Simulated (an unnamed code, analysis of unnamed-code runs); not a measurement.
# Migration in Be2C (Fm-3m): V_Be hop (3.1 Å), charge −1, part 3 of 4

Wanted: path and barrier of a jump of Be in Be2C (Fm-3m) at charge −1. The case: V_Be hop (3.1 Å), in a cell of 48 host atoms with 1 Be taken out.

unnamed code; plane-wave PAW DFT, PBE; nudged elastic band between two relaxed defect structures at fixed charge in a uniform background.

So far, barrier forward (eV): step 4 (nudged elastic band, charge −1) 2.90.

## (5) Single point at the top of the path, PBE

A single point at the top of the band gives the levels near the gap and the populations there.

This step: plane-wave PAW DFT, PBE; single point of a defect supercell on a structure of the PBE path.

qm1_M1.top.probe/input.yaml reads:

```yaml
crystal:
  lattice:
    - [-4.32839412, 4.32839412, 4.32839412]
    - [4.32839412, -4.32839412, 4.32839412]
    - [4.32839412, 4.32839412, -4.32839412]
  atoms:
    - { symbol: Be, position: [0.00128429, -0.00569339, 0.24848929] }
    - { symbol: Be, position: [0.04564095, 0.29546337, 0.24886882] }
[... 14 atom lines left out ...]
    - { symbol: Be, position: [0.01225083, 0.2620771, 0.5037884] }
    - { symbol: Be, position: [0.00251437, 0.52315744, 0.2490689] }
[... 2 atom lines left out ...]
    - { symbol: Be, position: [0.2733335, 0.25233781, 0.2490697] }
    - { symbol: Be, position: [0.23566916, 0.48549472, -0.00691524] }
[... 4 atom lines left out ...]
    - { symbol: Be, position: [0.49138602, 0.7412116, 0.50451209] }
    - { symbol: Be, position: [0.75745236, 0.00727871, -0.00598021] }
[... 3 atom lines left out ...]
    - { symbol: C, position: [0.00593684, -0.0019834, 0.00770865] }
[... 1 atom line left out ...]
    - { symbol: C, position: [-0.01088474, 0.49658587, 0.4894353] }
[... 2 atom lines left out ...]
    - { symbol: C, position: [0.24675931, 0.2389409, 0.48943366] }
    - { symbol: C, position: [0.25347982, 0.50330591, 0.24865641] }
[... 6 atom lines left out ...]
    - { symbol: C, position: [0.74818853, 0.25576168, 0.00770628] }
[... 1 atom line left out ...]
    - { symbol: C, position: [0.74822429, 0.75095724, 0.50146105] }
total_charge: -1
basis:
  ecutwfc: 420
  xc_grid: 2
hamiltonian:
  xc: pbe
kpoints:
  mp_grid: { grid: [1, 1, 1] }
magnetization:
  spin_polarized: true
  initial_magnetization: 1
  spin_locking: { lock_magnetization: hard }
scf:
  occupations: { method: fixed }
  max_iter: 80
output:
  forces: true
  eigenvalues: true
  eigenstates: { localisation: true }
  populations: true
  write_density: true
  write_potential: true
  volumetric_format: npy
  elf: true
checkpoint:
  write: "../qm1_M1.top.probe.run"
  compress: false
  write_wavefunctions: false
  write_every: 100000
```

On the command line:

```console
$ dft run input.yaml --threads 4 --pin off --max-ram 7536MiB --backend cpu --events-out ev --progress --plain --runs-dir out
```

Numbers of over 12 decimals in the logs are rounded to 6 here.

The log of the run:

```text
[...]
Warning: the atoms were moved onto the symmetric positions of the space group found under crystal.symmetry.tolerance 1.0e-5 (fractional; [...]
[...]
Crystal: 47 atoms, lattice volume = 324.370 Å³
Basis set: ecut = 420 eV, 6363 PW (Γ), exchange–correlation on 108×108×108 points (8 copies of the dense FFT grid, shifted against one another)
Bands: 111, of which v1, the nominal top of the filled ones, is band 64 counted from 1 (63 counted from 0)
Symmetry: 2 space group operations
[...]
k-points: 1
[...]
Starting moments: Σ|m| = 1 μB on 47 of 47 sites
[...]
SCF iter   1: F=—  HF=-6898.086636 eV  |F-HF|=—  |Δ(HF+E_count)|=         —  Δρ=5.19e-2 (↑5.19e-2 ↓4.86e-2)  dr2=4.34e1  dr2_m=3.30e-2  M=1.000 μB ∫|m|=1.002 μB  β_m=0.30  ethr=3.10e-3  ⟨swp⟩=4.0  Hψ=924  notcnv=0  defer=88
[...]
[... 2 atoms left out ...]
  atom  37  C     -0.00714905     0.01264643     0.00144478
  atom  38  C      0.00038379     0.00038379    -0.00008984
  [... 6 atoms left out ...]
  atom  45  C      0.01054247    -0.00170652     0.00013883
  [... 2 atoms left out ...]
  max |Σ_I F_I| component: 1.18e-5 eV/Å
--- Band table (eV) ---
[...]
--- Löwdin populations: 47 sites ---
  site symbol       q [e]    m [muB]
     0     Be      0.5583    -0.0018
     1     Be      0.5982    -0.0028
  [... 14 atoms left out ...]
    16     Be      0.5598    -0.0023
    17     Be      0.5783    -0.0021
  [... 2 atoms left out ...]
    20     Be      0.5783    -0.0021
  [... 5 atoms left out ...]
    26     Be      0.5519    -0.0027
  [... 4 atoms left out ...]
    31      C      6.2540     0.0662
  [... 1 atom left out ...]
    33      C      6.2543     0.0654
  [... 2 atoms left out ...]
    36      C      6.2543     0.0654
    37      C      6.2404     0.1224
  [... 6 atoms left out ...]
    44      C      6.2540     0.0662
  [... 2 atoms left out ...]
  spilling = 0.071563 (of n_electrons = 127.000000)
[key lines of the parts left out:]
SCF converged after 10 iterations
Magnetization: 1.0000 μB (64.0000 up, 63.0000 down)
Free energy (F): -6884.514851 eV
Fermi energy:    9.440539 (↑ 9.440539, ↓ 9.374879) eV
```

Run time: 4.4 s. Hardware: 4 threads of Arm Neoverse V1, shared host; peak memory 0.57 GiB.

This step gave:

- free energy: -6884.5149 eV
- total moment: 1 μB
- integral of the absolute spin density: 1.203 μB
- spin contamination: 0.001309

From eigenstates.tsv, first k-point; energies on the run's zero. The participation number counts the atoms that a state is spread over, of 47; bands count from 0.

```tsv
spin	band	energy (eV)	occupation	participation	largest share on	share
down	57	7.531	1.00	29.7	C34	0.06
down	58	7.558	1.00	20.0	C44	0.13
down	59	7.882	1.00	18.0	C32	0.11
down	60	8.014	1.00	13.2	C38	0.23
down	61	9.369	1.00	27.1	C34	0.05
down	62	9.375	1.00	26.5	C38	0.05
down	63	9.643	0.00	24.3	C38	0.08
down	64	10.417	0.00	37.2	Be2	0.09
down	65	10.614	0.00	44.9	Be16	0.03
down	66	10.699	0.00	43.6	Be18	0.03
down	67	13.196	0.00	23.6	Be2	0.14
up	58	7.488	1.00	29.9	C34	0.06
up	59	7.842	1.00	17.9	C34	0.11
up	60	7.888	1.00	13.9	C38	0.22
up	61	9.335	1.00	27.0	C34	0.05
up	62	9.338	1.00	26.5	C38	0.05
up	63	9.441	1.00	24.6	C38	0.08
up	64	10.394	0.00	37.4	Be2	0.09
up	65	10.611	0.00	45.1	Be16	0.03
up	66	10.677	0.00	43.7	Be18	0.03
up	67	13.198	0.00	23.3	Be2	0.14
up	68	13.674	0.00	36.9	Be2	0.07
```

Under PBE at the zone centre alone, the highest filled state is spin up, spread over 25 of 47 atoms, and the lowest empty one, 0.20 eV above it, is spin down, spread over 24 of 47 atoms.

Valence electrons by atom (Löwdin), nearest atoms first, with the excess over far atoms of the same element, which can also hold differences between inequivalent host sites (the log counts sites from 0):

```tsv
atom	distance from the centre (Å)	electrons	excess
Be2	0.68	0.598	0.032
C38	1.12	6.240	-0.042
Be18	1.66	0.578	0.012
Be21	1.66	0.578	0.012
C34	2.42	6.254	-0.028
C37	2.42	6.254	-0.028
C45	2.43	6.254	-0.028
C32	2.43	6.254	-0.028
```

The largest moments in the atoms' spheres: C38 0.07, C43 0.06, C33 0.05, C44 0.05, C32 0.04, C45 0.04 μB.

Spin density in the ab plane at fractional z = 0.250, through the centre, with atoms of Be and C within 0.45 Å of it.

Ten even steps from '_' (-0.19 × 1e-2 e/Å³) to '@' (4.75 × 1e-2 e/Å³), each cell a mean:
```
______________________________--::________
__________________________________________
__________________________________________
__________________________________________
==..____________________________________..
--______________________________________::
__________________________________________
__________________________________________
__________________________________________
________..**--____________________________
________::@@--____________________________
________....______________________________
__________________________________________
__________________________________________
____________________....__________________
____________________==--__________________
____________________..____________________
__________________________________________
__________________________________________
______________________________..::________
______________________________++##..______
```
Columns run along a (7.5 Å), rows up along b (7.5 Å). Atoms in or near the plane, at fractional coordinates: Be at (0.00, 0.99), Be at (0.05, 0.30), Be at (0.26, 0.74), Be at (0.50, 0.51), Be at (0.74, 0.25), Be at (0.00, 0.52), Be at (0.27, 0.25), Be at (0.50, 0.00), Be at (0.75, 0.75), C at (0.00, 0.75), C at (0.25, 0.50), C at (0.50, 0.25), C at (0.75, 0.00).

Electrostatic potential energy in the ab plane at fractional z = 0.250, through the centre, with atoms of Be and C within 0.45 Å of it. With pseudopotentials it is smooth inside the atoms' cores, unlike the true potential.

Ten even steps from '_' (-47 eV) to '@' (11 eV), each cell a mean:
```
::++%%@@@@@@@@@@%%==::==##%%==__..**%%**::
**%%@@@@@@@@@@@@%%****##@@@@##++##@@@@##**
%%%%@@@@@@@@%%%%@@@@@@@@@@@@@@%%%%%%@@@@%%
--++%%@@%%++++##@@@@@@@@@@@@%%**==**%%@@**
__::##%%++..::**@@@@@@@@@@@@**::..++%%##..
__==%%##--..--##@@@@@@@@@@%%++..::**%%++__
++%%@@%%++++##@@@@@@@@@@@@%%**++**%%@@##==
##%%%%%%%%%%%%@@@@@@@@%%%%@@%%%%@@@@@@@@%%
==++##@@%%++++%%@@%%**++##@@@@@@@@@@@@%%**
__--##%%==____**%%++::::**@@@@@@@@@@@@##--
::++%%##..__..####--..--##@@@@@@@@@@@@**::
**%%@@%%==--**@@%%++==##@@@@@@@@@@@@@@%%**
######%%%%%%@@@@%%%%%%%%@@@@@@@@@@@@@@@@%%
==--==%%%%%%**##%%@@##**%%@@@@##**##@@@@%%
..__==####==::++%%**::..++%%##----++%%%%**
::--**%%++....++##--____++%%++....++%%%%**
**##%%%%++--==##%%--..==%%%%++--++%%@@@@%%
%%@@@@@@%%##%%@@@@####%%@@%%####%%@@@@@@@@
%%%%@@@@@@@@@@@@@@@@%%##%%@@@@%%##%%@@@@%%
==++%%@@@@@@@@@@@@##====**%%%%==..==%%%%**
..--##@@@@@@@@@@%%++....++%%++____--%%##--
```
Columns run along a (7.5 Å; values clipped at the 3rd and 97th percentile), rows up along b (7.5 Å). Atoms in or near the plane, at fractional coordinates: Be at (0.00, 0.99), Be at (0.05, 0.30), Be at (0.26, 0.74), Be at (0.50, 0.51), Be at (0.74, 0.25), Be at (0.00, 0.52), Be at (0.27, 0.25), Be at (0.50, 0.00), Be at (0.75, 0.75), C at (0.00, 0.75), C at (0.25, 0.50), C at (0.50, 0.25), C at (0.75, 0.00).

Valence density in the ab plane at fractional z = 0.250, through the centre, with atoms of Be and C within 0.45 Å of it. It is the smooth field of the valence electrons, not physical close to the nuclei.

Ten even steps from '_' (0.1 e/Å³) to '@' (1.8 e/Å³), each cell a mean:
```
__..____________________..--**@@%%++::..__
::....__________....____..::==**++--......
==--::..______....________..::--::......::
##**==....____..____________..........--++
@@%%==::..________________________..::++%%
@@##--..__________________________..--**@@
**==::..........__________....____..::==##
--::....::----::..______......______..::--
......::==****==::..____....__________....
____..--##@@@@++--..______________________
__..::++%%@@%%++::..______________________
....::++####++--..........____________....
....::--====::......::::::..________......
..__..::::::......--==++==::..____........
____........__..--++%%%%**--..____........
____......____::==%%@@@@**--..______..____
__........__..::==##%%##==::..__......____
..........____..::==++--::......::::....__
........________..::::......::--====::....
__....____________....__..::==##%%**--....
________________________..--**@@@@##--..__
```
Columns run along a (7.5 Å), rows up along b (7.5 Å). Atoms in or near the plane, at fractional coordinates: Be at (0.00, 0.99), Be at (0.05, 0.30), Be at (0.26, 0.74), Be at (0.50, 0.51), Be at (0.74, 0.25), Be at (0.00, 0.52), Be at (0.27, 0.25), Be at (0.50, 0.00), Be at (0.75, 0.75), C at (0.00, 0.75), C at (0.25, 0.50), C at (0.50, 0.25), C at (0.75, 0.00).

[end of part 3 of 4]

[Logs are printed without paths, hosts, clocks, repeated set-up lines and the standing remarks that a program may print on its own settings, such as how far it seeks lower states.]

[Hosts, paths, dates, database ids (printed as entryN), source tags and the programs' standing remarks are cut or masked in the printed files.]
